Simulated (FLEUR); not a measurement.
# EuO: orders along a scan of the volume, part 2 of 2

Wanted: the trend of the moments of EuO with the volume.

FLEUR MaX-R8.1; LDA (VWN) with U = 6 eV on Eu f; all-electron FLAPW, Dirac cores, scalar-relativistic bands.

So far, largest spin moment in the muffin-tin sphere (μB): step 2 (factor 1, start ferro +) 6.94; step 3 (factor 1, start antiferro q=(0,1/2,1/2) +-) 6.91.

## 4. Factor 1.12, start ferro +

The farthest finished point is shown in full.

The k list default-1 (kpts.xml, not shown) is a Γ-centred 8×8×8 mesh.

Contents of inp.xml:

```
<?xml version="1.0" encoding="UTF-8" standalone="no"?>
<fleurInput fleurInputVersion="0.39">
   <comment>
      EuO
   </comment>
   <calculationSetup>
      <cutoffs Kmax="3.66" Gmax="11.0" GmaxXC="11.0" numbands="0"/>
      <scfLoop itmax="110" minDistance="0.0001" maxIterBroyd="15" imix="Anderson" alpha="0.05" precondParam="0.0" spinf="2.0" sdNocoIR="T"/>
      <coreElectrons ctail="T" frcor="F" kcrel="0" coretail_lmax="0"/>
      <xcFunctional name="vwn" relativisticCorrections="F"/>
      <magnetism jspins="2"/>
      <soc l_soc="F" theta="0.0" phi="0.0" spav="F"/>
      <expertModes spex="0" secvar="F"/>
      <geometryOptimization l_f="F" forcealpha="1.0" forcemix="BFGS" epsdisp="0.00001" epsforce="0.00001"/>
      <ldaU l_linMix="F" mixParam="0.05" spinf="1.0"/>
   </calculationSetup>
   <cell>
      <bzIntegration valenceElectrons="23.0" mode="hist" fermiSmearingEnergy="0.00183747">
         <kPointListSelection listName="default-1"/>
         <xi:include xmlns:xi="http://www.w3.org/2001/XInclude" href="kpts.xml"> </xi:include>
      </bzIntegration>
      <xi:include xmlns:xi="http://www.w3.org/2001/XInclude" href="sym.xml"> </xi:include>
      <bulkLattice scale="1.0">
         <bravaisMatrix>
            <row-1>    0.0000000000000000     5.0473961955122313     5.0473961955122313</row-1>
            <row-2>    5.0473961955122313     0.0000000000000000     5.0473961955122313</row-2>
            <row-3>    5.0473961955122313     5.0473961955122313     0.0000000000000000</row-3>
         </bravaisMatrix>
      </bulkLattice>
   </cell>
   <atomSpecies>
      <species name="Europium (7.000" element="Eu" atomicNumber="63">
         <mtSphere radius="2.8" gridPoints="925" logIncrement="0.014"/>
         <atomicCutoffs lmax="10" lnonsphr="8"/>
         <electronConfig flipSpins="F">
            <coreConfig>(1s1/2) (2s1/2) (2p1/2) (2p3/2) (3s1/2) (3p1/2) (3p3/2) (4s1/2) (3d3/2) (3d5/2) (4p1/2) (4p3/2) (4d3/2) (4d5/2)</coreConfig>
            <valenceConfig>(5s1/2) (5p1/2) (5p3/2) (6s1/2) (4f5/2) (4f7/2)</valenceConfig>
            <stateOccupation state="(4f5/2)" spinUp="3.0" spinDown="0.0"/>
            <stateOccupation state="(4f7/2)" spinUp="4.0" spinDown="0.0"/>
         </electronConfig>
         <energyParameters s="6" p="6" d="5" f="4"/>
         <ldaU l="3" U="6.0" J="0.0" l_amf="F"/>
         <lo type="SCLO" l="0" n="5" eDeriv="0"/>
         <lo type="SCLO" l="1" n="5" eDeriv="0"/>
      </species>
      <species name="Oxygen (O)" element="O" atomicNumber="8">
         <mtSphere radius="1.64" gridPoints="543" logIncrement="0.02"/>
         <atomicCutoffs lmax="6" lnonsphr="4"/>
         <electronConfig flipSpins="F">
            <coreConfig>(1s1/2)</coreConfig>
            <valenceConfig>(2s1/2) (2p1/2) (2p3/2)</valenceConfig>
            <stateOccupation state="(2p1/2)" spinUp="0.666667" spinDown="0.666667"/>
            <stateOccupation state="(2p3/2)" spinUp="1.333333" spinDown="1.333333"/>
         </electronConfig>
         <energyParameters s="2" p="2" d="3" f="4"/>
      </species>
   </atomSpecies>
   <atomGroups>
      <atomGroup species="Europium (7.000">
         <relPos label="                   1">.0000000000 .0000000000 .0000000000</relPos>
         <force calculate="T" relaxXYZ="TTT"/>
      </atomGroup>
      <atomGroup species="Oxygen (O)">
         <relPos label="                   2">1.000/2.000 1.000/2.000 1.000/2.000</relPos>
         <force calculate="T" relaxXYZ="TTT"/>
      </atomGroup>
   </atomGroups>
   <output dos="F" band="F" slice="F">
      <bandDOS minEnergy="-.5*Htr" maxEnergy="0.5*Htr" sigma="0.015" storeEVData="T"/>
      <plotting iplot="0" polar="F">
         <plot TwoD="T" vec1="  1.0  0.0  0.0" vec2="  0.0  1.0  0.0" vec3="  0.0  0.0  1.0" zero="  0.0  0.0  0.0" file="plot"/>
      </plotting>
      <moessbauerParams electricFieldGradient="F" isomerShift="F" coreHyperfine="F" valenceHyperfine="F"/>
   </output>
</fleurInput>
```

Contents of crystal.txt:

```
EuO
&input film=F cartesian=F /
0.00000000000  2.67096704110  2.67096704110
2.67096704110  0.00000000000  2.67096704110
2.67096704110  2.67096704110  0.00000000000
1.8897261246
1.0 1.0 1.0

2
63 0.00000000000  0.00000000000  0.00000000000 : 7.000
8 0.50000000000  0.50000000000  0.50000000000

&kpt div1=8 div2=8 div3=8 gamma=T /
```

Started as:

```
$ OMP_NUM_THREADS=1 inpgen -f crystal.txt > inpgen.log  # inp.xml is then edited as shown
$ OMP_NUM_THREADS=1 mpirun -n 4 fleur_MPI > fleur.log
```

Output:

```text
[banner, memory and clock lines left out]
Welcome to FLEUR        (www.flapw.de)
      MaX-Release 8.1          (www.max-centre.eu)

 ========== k-point set info ==========
 Selected k-point list: default-1
 k-point list type: mesh
 0 x 0 x 0
 Number of k points: 32

 [... set-up left out ...]
 Iteration:     1   Distance:      18.04384848 me/bohr^3
 Iteration:     2   Distance:      14.74753697 me/bohr^3
 Iteration:     3   Distance:       6.07907479 me/bohr^3
 Iteration:     4   Distance:       5.39662570 me/bohr^3
 Iteration:     5   Distance:       4.82783502 me/bohr^3
[...]
[... left out ...]
            <freeEnergy value="-10920.0329128815"/>
            <extrapolationTo0K value="-10920.0329128115"/>
         </totalEnergy>
         [... left out ...]
         <ldaUDensityMatrixConvergence>
            <distance spin="1" distance="0.000000"/>
            <distance spin="2" distance="0.000000"/>
         </ldaUDensityMatrixConvergence>
         <densityConvergence units="me/bohr^3">
            <chargeDensity spin="1" distance="0.0000470338"/>
            <chargeDensity spin="2" distance="0.0000377865"/>
            <overallChargeDensity distance="0.0000546151"/>
            <spinDensity distance="0.0000655529"/>
         </densityConvergence>
      </iteration>
```

Elapsed: 9.1 s, on 4 MPI ranks of Arm Neoverse V2, shared host; peak memory 0.21 GiB.

Spin moment in the muffin-tin sphere by atom:

| atom | spin moment in the muffin-tin sphere (μB) |
| --- | --- |
| Eu1 | 6.95 |
| O2 | -0.08 |

Read from the output:

```
free energy                                                       : -297149.2334 eV
program's band gap on this mesh (in a metal only a level spacing) : 0.7130 eV
magnetization                                                     : 7 μB
final state                                                       : ferromagnetic, with opposed induced moments
```

After 19 cycles the largest moment stands at 6.95 μB.

## 5. Factor 1.12, start antiferro q=(0,1/2,1/2) +-

The k list default-1 (kpts.xml, not shown) is a Γ-centred 8×4×8 mesh.

Edit inp.xml of step 4 so:

```diff
@@ -17,3 +17,3 @@
    <cell>
-      <bzIntegration valenceElectrons="23.0" mode="hist" fermiSmearingEnergy="0.00183747">
+      <bzIntegration valenceElectrons="46.0" mode="hist" fermiSmearingEnergy="0.00183747">
          <kPointListSelection listName="default-1"/>
@@ -24,5 +24,5 @@
          <bravaisMatrix>
-            <row-1>    0.0000000000000000     5.0473961955122313     5.0473961955122313</row-1>
-            <row-2>    5.0473961955122313     0.0000000000000000     5.0473961955122313</row-2>
-            <row-3>    5.0473961955122313     5.0473961955122313     0.0000000000000000</row-3>
+            <row-1>    0.0000000000000000     5.0473961954366429     5.0473961954933344</row-1>
+            <row-2>   10.0947923908543871    -0.0000000000377945    10.0947923909110795</row-2>
+            <row-3>   10.0947923908354902     5.0473961954744366     5.0473961954744366</row-3>
          </bravaisMatrix>
@@ -39,2 +39,16 @@
             <stateOccupation state="(4f7/2)" spinUp="4.0" spinDown="0.0"/>
+         </electronConfig>
+         <energyParameters s="6" p="6" d="5" f="4"/>
+         <ldaU l="3" U="6.0" J="0.0" l_amf="F"/>
+         <lo type="SCLO" l="0" n="5" eDeriv="0"/>
+         <lo type="SCLO" l="1" n="5" eDeriv="0"/>
+      </species>
+      <species name="Europium (-7.000" element="Eu" atomicNumber="63">
+         <mtSphere radius="2.8" gridPoints="925" logIncrement="0.014"/>
+         <atomicCutoffs lmax="10" lnonsphr="8"/>
+         <electronConfig flipSpins="F">
+            <coreConfig>(1s1/2) (2s1/2) (2p1/2) (2p3/2) (3s1/2) (3p1/2) (3p3/2) (4s1/2) (3d3/2) (3d5/2) (4p1/2) (4p3/2) (4d3/2) (4d5/2)</coreConfig>
+            <valenceConfig>(5s1/2) (5p1/2) (5p3/2) (6s1/2) (4f5/2) (4f7/2)</valenceConfig>
+            <stateOccupation state="(4f5/2)" spinUp="0.0" spinDown="3.0"/>
+            <stateOccupation state="(4f7/2)" spinUp="0.0" spinDown="4.0"/>
          </electronConfig>
@@ -62,4 +76,12 @@
       </atomGroup>
+      <atomGroup species="Europium (-7.000">
+         <relPos label="                   2">.0000000000 1.000/2.000 .0000000000</relPos>
+         <force calculate="T" relaxXYZ="TTT"/>
+      </atomGroup>
       <atomGroup species="Oxygen (O)">
-         <relPos label="                   2">1.000/2.000 1.000/2.000 1.000/2.000</relPos>
+         <relPos label="                   3">1.000/2.000 .0000000000 1.000/2.000</relPos>
+         <force calculate="T" relaxXYZ="TTT"/>
+      </atomGroup>
+      <atomGroup species="Oxygen (O)">
+         <relPos label="                   4">1.000/2.000 1.000/2.000 1.000/2.000</relPos>
          <force calculate="T" relaxXYZ="TTT"/>
```

Contents of crystal.txt:

```
EuO
&input film=F cartesian=F /
0.00000000000  2.67096704106  2.67096704109
5.34193408211  -0.00000000002  5.34193408214
5.34193408210  2.67096704108  2.67096704108
1.8897261246
1.0 1.0 1.0

4
63 0.00000000000  0.00000000000  0.00000000000 : 7.000
63 0.00000000000  0.50000000000  0.00000000000 : -7.000
8 0.50000000000  0.00000000000  0.50000000000
8 0.50000000000  0.50000000000  0.50000000000

&kpt div1=8 div2=4 div3=8 gamma=T /
```

Output:

```text
[banner, memory and clock lines left out]
Welcome to FLEUR        (www.flapw.de)
      MaX-Release 8.1          (www.max-centre.eu)

 ========== k-point set info ==========
 Selected k-point list: default-1
 k-point list type: mesh
 0 x 0 x 0
 Number of k points: 80

 [... set-up left out ...]
 Iteration:     1   Distance:      18.02080620 me/bohr^3
 Iteration:     2   Distance:      14.74124695 me/bohr^3
 Iteration:     3   Distance:       6.09402606 me/bohr^3
 Iteration:     4   Distance:       5.75448350 me/bohr^3
 Iteration:     5   Distance:       5.30357077 me/bohr^3
[...]
[... left out ...]
            <freeEnergy value="-21840.0647970841"/>
            <extrapolationTo0K value="-21840.0647970841"/>
         </totalEnergy>
         [... left out ...]
         <ldaUDensityMatrixConvergence>
            <distance spin="1" distance="0.000000"/>
            <distance spin="2" distance="0.000000"/>
         </ldaUDensityMatrixConvergence>
         <densityConvergence units="me/bohr^3">
            <chargeDensity spin="1" distance="0.0000473014"/>
            <chargeDensity spin="2" distance="0.0000473008"/>
            <overallChargeDensity distance="0.0000560080"/>
            <spinDensity distance="0.0000762410"/>
         </densityConvergence>
      </iteration>
```

Elapsed: 68 s, on 4 MPI ranks; peak memory 0.43 GiB.

Read from the output:

```yaml
free_energy: -594298.4388 eV
program_s_band_gap_on_this_mesh_in_a_metal_only_a_level_spacing: 1.100 eV
magnetization: 0 μB
final_state: antiferromagnetic
largest_moment: 6.932 μB
```

After 17 cycles the largest moment stands at 6.93 μB.

## 6. Trends

In all 18 runs were made at the factors 0.88, 0.91, 0.94, 0.97, 1, 1.03, 1.06, 1.09 and 1.12, of which 18 converged. The tables hold the factors at which the parallel start converged, and CPU times count converged runs alone. Differences are of free energies.

Final states:

| volume factor | ferro + | antiferro q=(0,1/2,1/2) +- | CPU time (s) |
| --- | --- | --- | --- |
| 0.88 | ferromagnetic, with opposed induced moments | antiferromagnetic | 259.6 |
| 0.91 | ferromagnetic, with opposed induced moments | antiferromagnetic | 250.8 |
| 0.94 | ferromagnetic, with opposed induced moments | antiferromagnetic | 274.7 |
| 0.97 | ferromagnetic, with opposed induced moments | antiferromagnetic | 275.2 |
| 1 | ferromagnetic, with opposed induced moments | antiferromagnetic | 264 |
| 1.03 | ferromagnetic, with opposed induced moments | antiferromagnetic | 279.7 |
| 1.06 | ferromagnetic, with opposed induced moments | antiferromagnetic | 289.5 |
| 1.09 | ferromagnetic, with opposed induced moments | antiferromagnetic | 282.5 |
| 1.12 | ferromagnetic, with opposed induced moments | antiferromagnetic | 308.5 |

The energy over the lowest point, ferro + by volume factor:

| volume factor | energy over the lowest point, ferro + (meV a primitive cell) |
| --- | --- |
| 0.8800 | 52.6 |
| 0.9100 | 18.3 |
| 0.9400 | 0 |
| 0.9700 | 9.43 |
| 1.0000 | 36.6 |
| 1.0300 | 77.7 |
| 1.0600 | 132 |
| 1.0900 | 206 |
| 1.1200 | 280 |

Table of largest sphere moment by volume factor:

| volume factor | ferro + (μB) | antiferro q=(0,1/2,1/2) +- (μB) |
| --- | --- | --- |
| 0.8800 | 6.93 | 6.87 |
| 0.9100 | 6.93 | 6.89 |
| 0.9400 | 6.94 | 6.90 |
| 0.9700 | 6.94 | 6.90 |
| 1.0000 | 6.94 | 6.91 |
| 1.0300 | 6.95 | 6.92 |
| 1.0600 | 6.95 | 6.92 |
| 1.0900 | 6.95 | 6.93 |
| 1.1200 | 6.95 | 6.93 |

The net moment, ferro + stays at 7.00 μB a primitive cell for volume factor from 0.88 to 1.12.

Energy less that of the parallel start, antiferro q=(0,1/2,1/2) +- against volume factor:

| volume factor | energy less that of the parallel start, antiferro q=(0,1/2,1/2) +- (meV a seeded atom) |
| --- | --- |
| 0.8800 | 36.7 |
| 0.9100 | 33.3 |
| 0.9400 | 29.4 |
| 0.9700 | 25.5 |
| 1.0000 | 22.2 |
| 1.0300 | 19.6 |
| 1.0600 | 17.4 |
| 1.0900 | 15.6 |
| 1.1200 | 14.0 |

## 7. Results

| Item | Value |
| --- | --- |
| largest moment, parallel start | 6.93 μB at 0.88, 6.95 μB at 1.12 |
| net moment, parallel start | 7.00 to 7 μB a primitive cell |
| start antiferro q=(0,1/2,1/2) +- less the parallel start | +36.7 meV at 0.88, +14.0 meV at 1.12, a seeded atom |

In words: The largest moment of the parallel start goes from 6.93 μB at 0.88 to 6.95 μB at 1.12. Its energy is least at 0.94 of the points run. The start antiferro q=(0,1/2,1/2) +- lies over the parallel start at every point where both finished. The opposed order is one of several, taken for its small cell; another can lie lower, so the scan does not name the ground state. Atoms were not relaxed at any point. The f shell is half filled, so the spin-only picture is fair.

[Logs and program files are shortened in this print: banners, set-up blocks, solver, clock and traceback lines can be left out without a mark of their own.]

[Logs are printed without paths, hosts, clocks, repeated set-up lines and the standing remarks that a program may print on its own settings, such as how far it seeks lower states.]

[Hosts, paths, dates, database ids (printed as entryN), source tags and the programs' standing remarks are cut or masked in the printed files.]

[Where a cell is said to come from a database of computed structures, the database is the Materials Project.]
